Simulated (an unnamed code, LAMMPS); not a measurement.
# Charge trapping in amorphous 65GeO2-35La2O3 (mol %) (96 atoms): runs compared

Aim: add and remove one electron in amorphous 65GeO2-35La2O3 (mol %) (96 atoms), with atoms held and relaxed, and read trapping energy and localisation.

Computed with the unnamed code: Kohn-Sham DFT, PBE, PAW (set soft_1), plane waves.

In doubt: warnings of the run leave room for a lower electronic state (in some of the runs), so energies may not be the lowest and differences between runs may mislead.

## 1. The cell as built

The cell holds 96 atoms: 17 Ge, 18 La and 61 O. Cell: a = 11.594 Å, b = 11.594 Å, c = 11.594 Å, α = 90.0°, β = 90.0°, γ = 90.0°. 96 atoms (17 Ge, 18 Nd, 61 O) placed at random at 5.25 g/cm³, melted at 5000 K for 10 ps at fixed volume with the Morse and Coulomb pair potential with partial charges (Pedone, Malavasi, Menziani, Cormack and Segre, J. Phys. Chem. B 110, 11780 (2006)). Quenched from 5000 K to 300 K at 20 K/ps and fixed volume, held 10 ps at zero pressure, then minimised at fixed cell. Then Nd was replaced by La and the cell scaled by 1.016 (the potential has no terms for the new elements, so the cell is a start for a DFT relaxation).

Limits known from the start: The quench rate of 20 K/ps far exceeds what a furnace or splat quench reaches, so expect more defects and frozen-in strain than in a real sample. The starting topology of bonds comes from the classical model, and needn't be the one that DFT or experiment would give. Sampling is at Γ alone, for a cell whose shortest periodic width is 12 Å. The levels lack spin–orbit coupling, which is large for the heavy elements here.

## 2. The reference run

The reference is a single point at the end of the relaxation.

The charged cells start from the geometry of this run, on a uniform background, with spin and a narrow Fermi–Dirac smearing.

Its input, with most atom lines left out:

```yaml
crystal:
  lattice:
    - [11.59409, 0.0, 0.0]
    - [0.0, 11.59409, 0.0]
    - [0.0, 0.0, 11.59409]
  atoms:
    - { symbol: Ge, position: [0.53964, 0.93984, 0.67698] }
    - { symbol: Ge, position: [0.54833, 0.84895, 0.12374] }
    - { symbol: Ge, position: [0.85848, 0.46933, 0.71836] }
    - { symbol: Ge, position: [0.00041, 0.57328, 0.2995] }
    - { symbol: Ge, position: [0.57494, 0.38352, 0.14593] }
    - { symbol: Ge, position: [0.00317, 0.13375, 0.19494] }
    - { symbol: Ge, position: [0.71197, 0.56058, 0.94712] }
    [... atom lines 8 to 96 left out ...]
kpoints:
  mp_grid: { grid: [1, 1, 1] }
hamiltonian:
  xc: pbe
  pseudopotentials: { kind: paw, paw: { folder: soft_1 } }
scf:
  occupations: { method: fixed }
output:
  forces: true
  stress: true
  populations: true
  dos:
    method: { smearing: { sigma: 0.15 } }
    de: 0.1
    projected: { site_lists: { Ge: [Ge], La: [La], O: [O] } }
  eigenvalues: true
  write_density: true
  write_potential: true
  volumetric_format: npy
  elf: true
```

- free energy per atom: -2293.9574 eV/atom
- r.m.s. force component: 0.0101 eV/Å
- pressure: -0.8673 GPa

Filled and empty levels are parted by 2.86 eV (at Γ alone); a semilocal functional tends to put such gaps too low. In a disordered cell it changes from sample to sample, and tail or defect levels can set it.

## 3. The runs

Each row is one run, on 4 threads of Arm Neoverse V1, shared host. The free energy is the program's total, comparable only between runs with the same functional, potentials and atoms; between charge states it hangs on the program's zero of potential.

| run | atoms | outcome | ionic steps, all passes | free energy (eV) | time | host memory (GiB) |
| --- | --- | --- | --- | --- | --- | --- |
| Single point at the start | 96 | converged | - | -220214.931 | 71 s | 2.3 |
| Relaxation | 96 | converged | 14 | -220219.911 | 5.7 min | 2.3 |
| Single point at the relaxed geometry | 96 | converged | - | -220219.911 | 90 s | 2.4 |
| An extra electron, atoms held | 96 | converged | - | -220210.677 | 5.1 min | 4.0 |
| An extra electron, atoms relaxed | 96 | converged | 5 | -220210.762 | 11 min | 4.1 |
| An extra electron, levels at the relaxed geometry | 96 | converged | - | -220210.762 | 2.8 min | 4.0 |
| Neutral at the geometry of the electron | 96 | converged | - | -220219.798 | 79 s | 2.4 |
| An extra hole, atoms held | 96 | converged | - | -220226.075 | 3 min | 4.0 |
| An extra hole, atoms relaxed | 96 | converged | 15 | -220226.494 | 16 min | 4.0 |
| An extra hole, levels at the relaxed geometry | 96 | converged | - | -220226.494 | 3 min | 4.0 |
| Neutral at the geometry of the hole | 96 | converged | - | -220219.001 | 98 s | 2.4 |

In some runs the program notes that starting moments were not kept. Further notices: negative dielectric reading; spin hold released; earlier solves read negative.

A closer look about O91, which holds the most spin of the extra hole after relaxation: 9 atoms, nearest first, numbered in the order of the input, with positions taken from that point.

| atom | x | y | z | distance (Å) | Löwdin charge (e) | moment (μB) |
| --- | --- | --- | --- | --- | --- | --- |
| O91 | 0.00 | 0.00 | 0.00 | 0.00 | -0.47 | 0.43 |
| O69 | -1.50 | 1.47 | -0.97 | 2.31 | -0.48 | 0.33 |
| La30 | 2.19 | -0.83 | 0.37 | 2.37 | 1.00 | 0.02 |
| La21 | -1.27 | -2.12 | -0.56 | 2.53 | 1.03 | 0.00 |
| La19 | -1.94 | 1.02 | 1.38 | 2.59 | 1.00 | 0.00 |
| La28 | 0.66 | 2.46 | -1.07 | 2.77 | 1.12 | 0.00 |
| O59 | 0.72 | -3.00 | 0.39 | 3.11 | -0.61 | 0.00 |
| O88 | -0.04 | 2.69 | 1.63 | 3.15 | -0.63 | 0.00 |
| O94 | -2.75 | -1.21 | 1.06 | 3.18 | -0.56 | 0.00 |

## 4. Energies and spread of the extra charge

Energies are differences within one cell and functional; the shift is the gain plus the neutral cell's energy at the new geometry, that is how much cheaper the vertical process becomes there. The spread is the participation number of the site moments (1/Σw², over the spin inside atomic spheres), with the atom that holds the largest share and the spin that the spheres hold in all.

| carrier | charged less neutral, atoms held (eV) | gain on relaxing (eV) | neutral cell at that geometry, less the reference (eV) | shift of the vertical energy (eV) | spread, atoms held | spread, relaxed |
| --- | --- | --- | --- | --- | --- | --- |
| electron | 9.234 | 0.085 | 0.113 | 0.199 | - | 42; Ge16 6 % of 0.39 μB |
| hole | -6.164 | 0.419 | 0.910 | 1.329 | 14; O91 16 % of 0.88 μB | 3; O91 45 % of 0.95 μB |

## 5. Findings

The extra electron gains 0.085 eV as the atoms relax: it stays spread out at this level. The extra hole gains 0.42 eV as the atoms relax, and its spin goes from about 14 to 3 atoms: the atoms trap it, with the largest share on O91. The O91–O69 distance goes from 2.76 to 2.31 Å. Adding the two vertical energies gives 3.07 eV, against a gap of 2.86 eV in the neutral cell. The zero of the potential cancels in this sum; the excess isn't taken apart here: charging of a small cell, filling of bands on a coarse mesh and the attraction to the background can all enter.

Caveats: Single energies of charged cells hang on the program's zero of potential. In the spin-polarised runs the search for a state of lower energy was switched off. No distortion was seeded, so a trapped state behind a barrier can't be found. Local and semilocal functionals favour spread-out charges, so trapping can be missed. Charged cells carry a uniform background, with no correction for images.

The DFT runs together took 52 min of wall time.

[Logs are printed without paths, hosts, clocks, repeated set-up lines and the standing remarks that a program may print on its own settings, such as how far it seeks lower states.]

[Hosts, paths, dates, database ids (printed as entryN), source tags and the programs' standing remarks are cut or masked in the printed files.]
